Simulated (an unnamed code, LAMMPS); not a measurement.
## A ladder of settings on liquid Li2CO3 at 1100 K (114 atoms)

One fixed geometry of liquid Li2CO3 at 1100 K (114 atoms) is solved on a ladder of settings. A setting counts as converged where the r.m.s. difference of forces stays under 1 % of the r.m.s. force.

Program: the unnamed code. Level of theory: Kohn-Sham DFT, PBE, PAW (set soft_2), plane waves. Results are calculated unless marked as measured.

## Step 1: Starting point

The cell holds 114 atoms: 19 C, 57 O and 38 Li. Cell: a = 10.916 Å, b = 10.916 Å, c = 10.916 Å, α = 90.0°, β = 90.0°, γ = 90.0°. 38 Li+, 19 CO3 2- placed at random, at 1.79 g/cm³; overlaps pushed apart, then 10 ps at 1500 K with harmonic planar carbonate ions with charges +1 on C and -1 on O; Joung-Cheatham ions (J. Phys. Chem. B 112, 9020 (2008)); charges of ions scaled by 0.8. Snapshot after 20 ps at 1100 K and fixed volume.

What the set-up can't give: The starting topology of bonds comes from the classical model, and needn't be the one that DFT or experiment would give. Sampling is at Γ alone, for a cell whose shortest periodic width is 11 Å.

## Step 2: How the cell was made

A classical potential supplies the starting structure, since it reaches far longer times than DFT.

This step: classical MD, harmonic planar carbonate ions with charges +1 on C and -1 on O; Joung-Cheatham ions (J. Phys. Chem. B 112, 9020 (2008)); charges of ions scaled by 0.8 (LAMMPS 22 Jul 2025 - Update 4).

Input file in.lmp:

```
# liquid Li2CO3
units real
atom_style full
boundary p p p
bond_style harmonic
angle_style harmonic
dihedral_style opls
improper_style harmonic
special_bonds lj 0 0 0.5 coul 0 0 0.75
read_data data.lmp
neigh_modify delay 0 every 1 check yes one 4000
comm_modify cutoff 12.0
timestep 0.5
thermo_style custom step time temp pe press density
thermo_modify norm yes
# push overlapping molecules apart
pair_style soft 2.6
pair_coeff * * 0.0
variable a equal ramp(1,60)
fix ad all adapt 1 pair soft a * * v_a
velocity all create 1500 476796 mom yes dist gaussian
fix lim all nve/limit 0.03
fix lan all langevin 1500 1500 50 476797 zero yes
thermo 1000
run 3000 post no
unfix ad
pair_style lj/cut/coul/long 9.0
pair_modify mix arithmetic tail yes
pair_coeff 1 1 0.0860 3.4000   # C
pair_coeff 2 2 0.1553 3.1660   # O
pair_coeff 3 3 0.3367 1.4094   # Li
kspace_style pppm 1.0e-4
thermo 100
minimize 1e-5 1e-3 300 3000
# [... 15 lines left out ...]
compute msd all msd com yes
thermo 5000
fix md all nvt temp 1100 1100 100
run 20000 post no
print "== T1100: mean square displacement over the hold $(c_msd[4]:%.2f) A^2"
unfix md
uncompute msd
write_dump all custom T1100.dump id type xs ys zs modify sort id
```

Started as:

```sh
> lmp -in in.lmp -log none -nocite
```

Numbers of over 12 decimals in the logs are rounded to 6 here.

What it wrote:

```text
LAMMPS (22 Jul 2025 - Update 4)
Reading data file ...
  orthogonal box = (0 0 0) to (10.9164 10.9164 10.9164)
  114 atoms
  orthogonal box = (0 0 0) to (10.9164 10.9164 10.9164)
  57 bonds
  57 angles
  19 impropers
   Step          Time           Temp          PotEng         Press         Density
         0   0              1500           0.1630896      20909.353      1.792001
      1000   500            1607.4379      4.2892072      82287.258      1.792001
      2000   1000           1751.4833      5.0341696      125144.12      1.792001
      3000   1500           1531.5363      4.5972841      137094.34      1.792001
PPPM initialization ...
  G vector (1/distance) = 0.31539009
  grid = 8 8 8
  estimated relative force accuracy = 5.6589986e-05
   Step          Time           Temp          PotEng         Press         Density
      3000   1500           1531.5363     -24.797837      184893.12      1.792001
[... 13 lines left out ...]
      2000   1000           1600.4339     -58.31781       8773.5774      1.792001
   Step          Time           Temp          PotEng         Press         Density
      2000   1000           1600.4339     -58.31781       8773.5774      1.792001
[... 5 lines left out ...]
   Step          Time           Temp          PotEng         Press         Density
[... 4 lines left out ...]
   Step          Time           Temp          PotEng         Press         Density
[... 2 lines left out ...]
     25000   24000          1044.9542     -59.402266      3153.1356      1.792001
     30000   29000          1246.269      -59.400558      3653.615       1.792001
     35000   34000          997.29985     -58.987554      14010.603      1.792001
     37000   36000          972.18106     -59.357379      4298.0382      1.792001
== T1100: mean square displacement over the hold 24.15 A^2
```

The input also reads data.lmp (atoms, bonds and types; not printed here).

## Step 3: Plane-wave single point

This run is the reference for what follows, at a cutoff of 420 eV.

Input file input.yaml:

```yaml
crystal:
  lattice:
    - [10.9164, 0.0, 0.0]
    - [0.0, 10.9164, 0.0]
    - [0.0, 0.0, 10.9164]
  atoms:
    - { symbol: C, position: [0.89497, 0.72218, 0.837] }
    - { symbol: O, position: [0.95071, 0.68244, 0.74195] }
    - { symbol: O, position: [0.85196, 0.81765, 0.83497] }
    - { symbol: O, position: [0.83931, 0.65342, 0.90593] }
    - { symbol: C, position: [0.97156, 0.10052, 0.70965] }
    - { symbol: O, position: [0.97993, 0.1642, 0.61143] }
    - { symbol: O, position: [0.87416, 0.11484, 0.76424] }
    - { symbol: O, position: [0.0635, 0.03486, 0.73938] }
    - { symbol: C, position: [0.23655, 0.72223, 0.92366] }
    - { symbol: O, position: [0.34756, 0.74314, 0.94996] }
    - { symbol: O, position: [0.18821, 0.62255, 0.90726] }
    - { symbol: O, position: [0.18266, 0.82182, 0.89784] }
    - { symbol: C, position: [0.406, 0.89295, 0.28666] }
    - { symbol: O, position: [0.46416, 0.88871, 0.39221] }
    - { symbol: O, position: [0.40669, 0.97822, 0.21885] }
    - { symbol: O, position: [0.3346, 0.79725, 0.25614] }
    - { symbol: C, position: [0.18602, 0.68827, 0.53814] }
    - { symbol: O, position: [0.09903, 0.69634, 0.45679] }
    - { symbol: O, position: [0.19258, 0.76002, 0.62798] }
    - { symbol: O, position: [0.28525, 0.66635, 0.49242] }
    - { symbol: C, position: [0.01002, 0.64162, 0.17766] }
    - { symbol: O, position: [0.12034, 0.64709, 0.1861] }
    - { symbol: O, position: [0.9795, 0.53173, 0.16474] }
    - { symbol: O, position: [0.93253, 0.72992, 0.1706] }
    - { symbol: C, position: [0.08616, 0.0015, 0.13312] }
    - { symbol: O, position: [0.18192, 0.0511, 0.07956] }
    - { symbol: O, position: [0.97689, 0.02612, 0.07632] }
    - { symbol: O, position: [0.07378, 0.01966, 0.24788] }
    - { symbol: C, position: [0.40907, 0.37581, 0.03243] }
    - { symbol: O, position: [0.3882, 0.35575, 0.92383] }
    - { symbol: O, position: [0.45058, 0.28819, 0.09747] }
    - { symbol: O, position: [0.43312, 0.48877, 0.07053] }
    - { symbol: C, position: [0.58156, 0.66928, 0.68187] }
    - { symbol: O, position: [0.54612, 0.76972, 0.62794] }
    - { symbol: O, position: [0.53523, 0.63172, 0.7825] }
    - { symbol: O, position: [0.68153, 0.61258, 0.64926] }
    - { symbol: C, position: [0.43822, 0.25715, 0.5245] }
    - { symbol: O, position: [0.42001, 0.17778, 0.44435] }
    - { symbol: O, position: [0.33596, 0.29722, 0.56969] }
    - { symbol: O, position: [0.54324, 0.29561, 0.55897] }
    - { symbol: C, position: [0.68606, 0.34517, 0.88913] }
    - { symbol: O, position: [0.7019, 0.43858, 0.96094] }
    - { symbol: O, position: [0.67036, 0.24293, 0.93693] }
    - { symbol: O, position: [0.64925, 0.36131, 0.78787] }
    - { symbol: C, position: [0.61851, 0.88642, 0.08417] }
    - { symbol: O, position: [0.52714, 0.91118, 0.01036] }
    - { symbol: O, position: [0.62819, 0.76394, 0.0905] }
    - { symbol: O, position: [0.72962, 0.94347, 0.07159] }
    - { symbol: C, position: [0.88365, 0.42757, 0.51508] }
    - { symbol: O, position: [0.98962, 0.47073, 0.5398] }
    - { symbol: O, position: [0.82433, 0.35519, 0.57786] }
    - { symbol: O, position: [0.84209, 0.46288, 0.42174] }
    - { symbol: C, position: [0.18695, 0.35538, 0.3164] }
    - { symbol: O, position: [0.12689, 0.29363, 0.38995] }
    - { symbol: O, position: [0.20579, 0.29979, 0.22046] }
    - { symbol: O, position: [0.25634, 0.45486, 0.33278] }
    - { symbol: C, position: [0.77815, 0.19386, 0.28369] }
    - { symbol: O, position: [0.80888, 0.29081, 0.2301] }
    - { symbol: O, position: [0.86983, 0.13997, 0.29996] }
    - { symbol: O, position: [0.6865, 0.19166, 0.35283] }
    - { symbol: C, position: [0.05336, 0.35895, 0.88076] }
    - { symbol: O, position: [0.13617, 0.36965, 0.78849] }
    - { symbol: O, position: [0.07832, 0.34121, 0.98733] }
    - { symbol: O, position: [0.95829, 0.41847, 0.86439] }
    - { symbol: C, position: [0.38365, 0.05627, 0.75805] }
    - { symbol: O, position: [0.30833, 0.07849, 0.83902] }
    - { symbol: O, position: [0.48467, 0.11407, 0.74279] }
    - { symbol: O, position: [0.34295, 0.98682, 0.66873] }
    - { symbol: C, position: [0.84645, 0.85666, 0.42756] }
    - { symbol: O, position: [0.94165, 0.91989, 0.42709] }
    - { symbol: O, position: [0.75765, 0.85681, 0.34833] }
    - { symbol: O, position: [0.81931, 0.8065, 0.52522] }
    - { symbol: C, position: [0.59528, 0.53354, 0.30914] }
    - { symbol: O, position: [0.51373, 0.44641, 0.32447] }
    - { symbol: O, position: [0.61661, 0.58792, 0.40463] }
    - { symbol: O, position: [0.65867, 0.54259, 0.22443] }
    - { symbol: Li, position: [0.02059, 0.82692, 0.29863] }
    - { symbol: Li, position: [0.24894, 0.13072, 0.61492] }
    [... 30 atom lines left out ...]
    - { symbol: Li, position: [0.02514, 0.53591, 0.36362] }
    - { symbol: Li, position: [0.69274, 0.36421, 0.37445] }
    - { symbol: Li, position: [0.36018, 0.81988, 0.56853] }
    - { symbol: Li, position: [0.60477, 0.34859, 0.06734] }
    - { symbol: Li, position: [0.10186, 0.30972, 0.59143] }
    - { symbol: Li, position: [0.621, 0.4382, 0.6317] }
kpoints:
  mp_grid: { grid: [1, 1, 1] }
hamiltonian:
  xc: pbe
scf:
  occupations: { method: fermi_dirac, width: 0.025 }
output:
  forces: true
  stress: true
  populations: intrinsic
  dos:
    method: { smearing: { sigma: 0.1 } }
    de: 0.1
    projected: { site_lists: { C: [C], Li: [Li], O: [O] } }
  eigenvalues: true
  write_density: true
  write_potential: true
  volumetric_format: npy
```

Started as:

```sh
> dft run input.yaml --threads 4 --pin off --max-ram 8192MiB --backend cpu --events-out ev --progress --plain --runs-dir out
```

What it wrote:

```text
Engine: dft, aarch64-unknown-linux-gnu
Pseudopotentials: kind: paw
Pseudopotential: C, paw, valence charge 4, recommended cutoff 420 eV (normal), C.paw
Pseudopotential: O, paw, valence charge 6, recommended cutoff 420 eV (normal), O.paw
Pseudopotential: Li, paw, valence charge 3, recommended cutoff 420 eV (normal), Li.paw
[... 5 lines on functional and potentials left out ...]
Crystal: 114 atoms, lattice volume = 1300.883 Å³
Basis set: ecut = 420 eV, 25413 PW (Γ), exchange–correlation on 150×150×150 points (8 copies of the dense FFT grid, shifted against one another)
Bands: 380, of which v1, the nominal top of the filled ones, is band 266 counted from 1 (265 counted from 0)
Symmetry: 1 space group operations
Space group: P1 (ITA 1), of the structure as read, at distance tolerance 1.1e-4 Å
k-points: 1
[... 7 lines on functional and potentials left out ...]
Initial density: superposition of atomic densities (neutral atoms: chi_scale 0, normalization atom), corrected by the library's trained network
Initial wavefunctions: pseudopotential atomic-orbital guess
Functional: x = pbe(κ = 0.804, μ = 0.219515), c = pbe(β = 0.066725)
SCF iter   1: F=—  HF=-44929.219151 eV  |F-HF|=—  |Δ(HF+E_count)|=         —  Δρ=3.89e-3  dr2=3.17e-1  ethr=1.77e-3  ⟨swp⟩=6.0  Hψ=1615  notcnv=0  defer=50
preconditioner: auto → Resta (q_TF=auto, 2.351 Å⁻¹)  ε∞=2.9  [insulator: Δε(μ)=1.928 eV  Ē_g=15.993 eV  σ=0.025 eV  W_gap=1.00  n_scr=256 (ndim 8)  ℏωp=21.8 eV  f_vac=0.163  D(μ)=0.00/eV (n_scr^D=0)  ε∞_Penn≈2.9]
SCF iter   2: F=—  HF=-44929.159272 eV  |F-HF|=—  |Δ(HF+E_count)|=   5.99e-2  Δρ=1.91e-3  dr2=7.07e-2  ethr=5.97e-5  ⟨swp⟩=2.0  Hψ=543  notcnv=0  defer=110
SCF iter   3: F=—  HF=-44929.156692 eV  |F-HF|=—  |Δ(HF+E_count)|=   2.58e-3  Δρ=9.70e-4  dr2=2.31e-2  ethr=1.33e-5  ⟨swp⟩=2.0  Hψ=484  notcnv=0  defer=110
SCF iter   4: F=—  HF=-44929.154427 eV  |F-HF|=—  |Δ(HF+E_count)|=   2.26e-3  Δρ=4.88e-4  dr2=3.83e-3  ethr=4.34e-6  ⟨swp⟩=2.0  Hψ=476  notcnv=0  defer=110
SCF iter   5: F=—  HF=-44929.154224 eV  |F-HF|=—  |Δ(HF+E_count)|=   2.03e-4  Δρ=2.31e-4  dr2=6.26e-4  ethr=7.20e-7  ⟨swp⟩=2.0  Hψ=639  notcnv=0  defer=109
SCF iter   6: F=—  HF=-44929.154362 eV  |F-HF|=—  |Δ(HF+E_count)|=   1.37e-4  Δρ=9.50e-5  dr2=1.05e-4  ethr=1.18e-7  ⟨swp⟩=2.0  Hψ=492  notcnv=0  defer=109
SCF iter   7: F=—  HF=-44929.154446 eV  |F-HF|=—  |Δ(HF+E_count)|=   8.45e-5  Δρ=4.16e-5  dr2=2.15e-5  ethr=1.97e-8  ⟨swp⟩=2.0  Hψ=491  notcnv=0  defer=109
SCF iter   8: F=—  HF=-44929.152217 eV  |F-HF|=—  |Δ(HF+E_count)|=   2.23e-3  Δρ=1.32e-5  dr2=2.52e-6  ethr=4.05e-9  ⟨swp⟩=2.0  Hψ=537  notcnv=0  defer=109
SCF iter   9: F=—  HF=-44929.152220 eV  |F-HF|=—  |Δ(HF+E_count)|=   3.09e-6  Δρ=7.56e-6  dr2=6.97e-7  ethr=4.74e-10  ⟨swp⟩=2.0  Hψ=492  notcnv=0  defer=109
SCF iter  10: F=—  HF=-44929.152221 eV  |F-HF|=—  |Δ(HF+E_count)|=   3.25e-7  Δρ=3.25e-6  dr2=1.33e-7  ethr=1.31e-10  ⟨swp⟩=2.0  Hψ=493  notcnv=0  defer=109
SCF iter  11: F=-44929.152221 eV  HF=-44929.152221 eV  |F-HF|=1.71e-8  |Δ(HF+E_count)|=   5.64e-8  Δρ=9.46e-7  dr2=1.42e-8  ethr=1.88e-11  ⟨swp⟩=19.0  Hψ=3032  notcnv=0
SCF 1 converged in 11 iterations: F = -44929.152221 eV  dr2 = 1.42e-8
  greatest PAW one-centre occupation: 1.000 electrons in one spin orbital (limit 2), on the Li atom at site 111 (counted from 0), in its partial waves of l = 0
SCF converged after 11 iterations
Free energy (F): -44929.152221 eV
Harris-Foulkes:  -44929.152221 eV  (|F-HF|=1.71e-8)
Internal energy: -44929.152221 eV  (E = F + TS)
E sigma→0 (E₀):  -44929.152221 eV
Fermi energy:    3.587565 eV
--- Per-component energies (eV) ---
  E_band       = -5933.456654
  E_kinetic    = 12682.438949
  E_local      = -39785.968068  (includes V_loc(G=0)·N_el)
  E_nonlocal   = 2027.243084
  E_hartree    = 14434.226558
  E_xc         = -5535.039305
  E_vxc        = -7030.760089  (∫ρ·V_xc dr)
  E_paw        = -11735.454953  (= ΣΔE_a)
  E_vpaw       = -2695.002447  (= ΣTr[D̂ρ^β])
  E_aug_tail   = 0.143416  (compensation charges beyond the density's cutoff)
  E_ewald      = -17016.741902
  E_smearing   = -0.000000  (= −TS)
  E_closure    = 0.000000  (closes the sum)
  Σ components = -44929.152221   (vs F -44929.152221, Δ=0.00e0)
--- Forces (eV/Å), atoms counted from 1 ---
  atom   1  C      1.29650001    -6.28716794    -4.71509429
  atom   2  O      2.70241999    -1.33004725    -1.25785278
  atom   3  O     -2.64001610    14.60935664    -0.09414716
  atom   4  O     -1.61293748    -6.60449522     5.98145459
  atom   5  C      3.40756402    -0.42242616    -2.41502534
  atom   6  O      1.70840988     1.15395523    -2.43460234
  atom   7  O     -4.22286253    -0.09664520     3.73724245
  atom   8  O      0.13121871    -1.31650002     1.21367780
  atom   9  C      0.04122354     2.91009457    -1.50149772
  atom  10  O      3.73375344    -1.34005663     1.69528541
  atom  11  O     -0.90651850    -3.85815691     0.48404899
  atom  12  O     -2.56805647     2.07761709    -0.15259533
  atom  13  C     -0.81173524    -7.11220177     5.32330568
  atom  14  O      0.12391137     0.54307569    -0.66793714
[...]
atom 113  Li    -0.15122809     1.20924914    -0.28820670
  atom 114  Li     0.97233981    -0.07793407    -0.41528050
  max |Σ_I F_I| component: 1.04e-4 eV/Å
--- Stress (GPa, compression-positive) ---
        6.395628      -2.389941      -0.938572
       -2.389942       6.671489      -2.128525
       -0.938571      -2.128529      10.469466
  P = ⅓ Tr σ = 7.8455 GPa (78.455 kbar)
--- Band table (eV) ---
  k-point 0: bands = ["-44.5557", "-43.8710", "-43.6746", "-43.6468", [... 364 levels ...], "13.0722", "13.1178", "13.1772", "13.2140", "13.2972", "13.3149", "13.3508", "13.3908", "13.4790", "13.5579", "13.5947", "13.6282"]
--- intrinsic populations: 114 sites ---
  site symbol       q [e]
     0      C      3.3567
     1      O      6.7644
     2      O      6.6331
[...]
113     Li      2.2326
  spilling = -0.000000 (of n_electrons = 532.000000)
```

Elapsed: 44 s, on 4 threads of Arm Neoverse N1, shared host; peak memory 1.6 GiB.

Reading the cycles: dr2 is the Hartree energy of the density residual (eV), the measure of convergence; HF is the Harris–Foulkes estimate of the energy, which meets the free energy F at convergence.

Read from the output:

```
free energy                                      : -44929.1522 eV
free energy per atom                             : -394.1154 eV/atom
SCF cycles                                       : 11
pressure                                         : 7.846 GPa
r.m.s. force component                           : 2.592 eV/Å
longest force                                    : 14.85 eV/Å
Fermi energy                                     : 3.588 eV
gap (highest filled to lowest empty level) : 1.21 eV
```

The r.m.s. force component of 2.6 eV/Å and the pressure of 7.8 GPa set the scale for the differences below.

## Step 4: Support functions low

With localised support functions most steps grow linearly with size, though the diagonalisation grows faster unless the density matrix is cut; this run measures error and cost at this size.

This step: Kohn-Sham DFT, PBE, PAW (set soft_2), localised support functions (low) (unnamed code).

input.yaml, the sections that differ from step 3:

```yaml
scf:
  occupations: { method: fermi_dirac, width: 0.025 }
  eigensolver: { kind: { support_functions: { accuracy: low } } }
  max_iter: 150
output:
  forces: true
  stress: true
  populations: true
  dos:
    method: { smearing: { sigma: 0.1 } }
    de: 0.1
    projected: { site_lists: { C: [C], Li: [Li], O: [O] } }
  eigenvalues: true
# crystal, kpoints, hamiltonian: as in step 3
```

What it wrote:

```text
Warning: scf.eigensolver.kind.support_functions: disabling space-group detection — the functions' gradient is summed over unrotated k-points, so no spatial operation reduces the k-mesh or symmetrises the density; time reversal is kept, so that k and −k are solved as one point where they differ and the mesh holds both, and exact exchange and, on two spinor components, a DFT+U term hold to it where the run has them: [...]
settings of this run that can trade accuracy for cost: scf.eigensolver.kind.support_functions; scf.eigensolver.kind.support_functions.accuracy: low [...]
[...]
Crystal: 114 atoms, lattice volume = 1300.883 Å³
Basis set: ecut = 420 eV, 25413 PW (Γ), exchange–correlation on 150×150×150 points (8 copies of the dense FFT grid, shifted against one another)
Bands: 320, of which v1, the nominal top of the filled ones, is band 266 counted from 1 (265 counted from 0)
Symmetry: 1 space group operations
k-points: 1
[...]
SCF iter   1: F=—  HF=-44924.064235 eV  |F-HF|=—  |Δ(HF+E_count)|=         —  Δρ=9.67e-2  dr2=1.06e2  ethr=1.00e-1
[...]
SCF iter  12: F=—  HF=-44929.698624 eV  |F-HF|=—  |Δ(HF+E_count)|=   1.61e-3  Δρ=4.43e-5  dr2=5.18e-5  ethr=3.37e-8  κ⁻¹=1.4e-4(r=7)
SCF iter  13: F=-44929.701118 eV  HF=-44929.701118 eV  |F-HF|=4.08e-7  |Δ(HF+E_count)|=   2.49e-3  Δρ=1.85e-5  dr2=1.16e-5  ethr=9.73e-9
SCF 1 converged in 13 iterations: F = -44929.715625 eV  dr2 = 1.16e-5
[...]
output.dos: on the support functions the solved levels are converged up to 5.178 eV from the Fermi level, so that the curves end at 4.559 eV, below the run's highest bands: a larger scf.n_extra_bands or scf.max_iter (beside forces or a stress its default or more) can extend them
SCF converged after 13 iterations
Stability not checked: this state was not tested for a lower state beside it, because the mixer in use, unlike msr1, does not test its closes by its own steps (another_mixer; see scf.mixing.algorithm and scf.lower_state_search)
Free energy (F): -44929.715625 eV
[...]
Internal energy: -44929.715625 eV  (E = F + TS)
E sigma→0 (E₀):  -44929.715625 eV
Fermi energy:    3.587287 eV
[...]
Σ components = -44929.715625   (vs F -44929.715625, Δ=0.00e0)
--- Forces (eV/Å), atoms counted from 1 ---
  atom   1  C      1.28180573    -6.27134847    -4.71400072
  atom   2  O      2.69654633    -1.32739090    -1.24927582
  atom   3  O     -2.62736108    14.57917385    -0.09348434
  atom   4  O     -1.60598589    -6.59522263     5.97133410
[...]
atom 114  Li     0.97235433    -0.07729514    -0.41488849
  max |Σ_I F_I| component: 3.91e-3 eV/Å
--- Stress (GPa, compression-positive) ---
        6.366451      -2.390136      -0.935131
       -2.390135       6.641813      -2.125640
       -0.935129      -2.125652      10.429401
  P = ⅓ Tr σ = 7.8126 GPa (78.126 kbar)
--- Band table (eV) ---
[...]
--- Löwdin populations: 114 sites ---
  site symbol       q [e]
     0      C      3.3125
     1      O      6.6786
     2      O      6.5397
[...]
113     Li      2.2303
  spilling = 0.010345 (of n_electrons = 532.000000)
[...]
```

Elapsed: 4.8 min, on 4 threads; peak memory 3 GiB.

The program notes that the band table was not solved further than the SCF left it and it switched symmetry off.

Keys that differ from the reference: support_functions.accuracy = "low" and scf.max_iter = 150.

Forces differ from the reference by 6.3 meV/Å r.m.s., 0.24 % of their size, well within a tolerance of 1 %; the energy by -4.9 meV/atom and the pressure by -0.033 GPa. It took 4.8 min and 13 cycles; the reference's time can't be set against it, since the two runs asked for unlike analyses.

[end of part 1 of 3]

[Logs are printed without paths, hosts, clocks, repeated set-up lines and the standing remarks that a program may print on its own settings, such as how far it seeks lower states.]

[Hosts, paths, dates, database ids (printed as entryN), source tags and the programs' standing remarks are cut or masked in the printed files.]
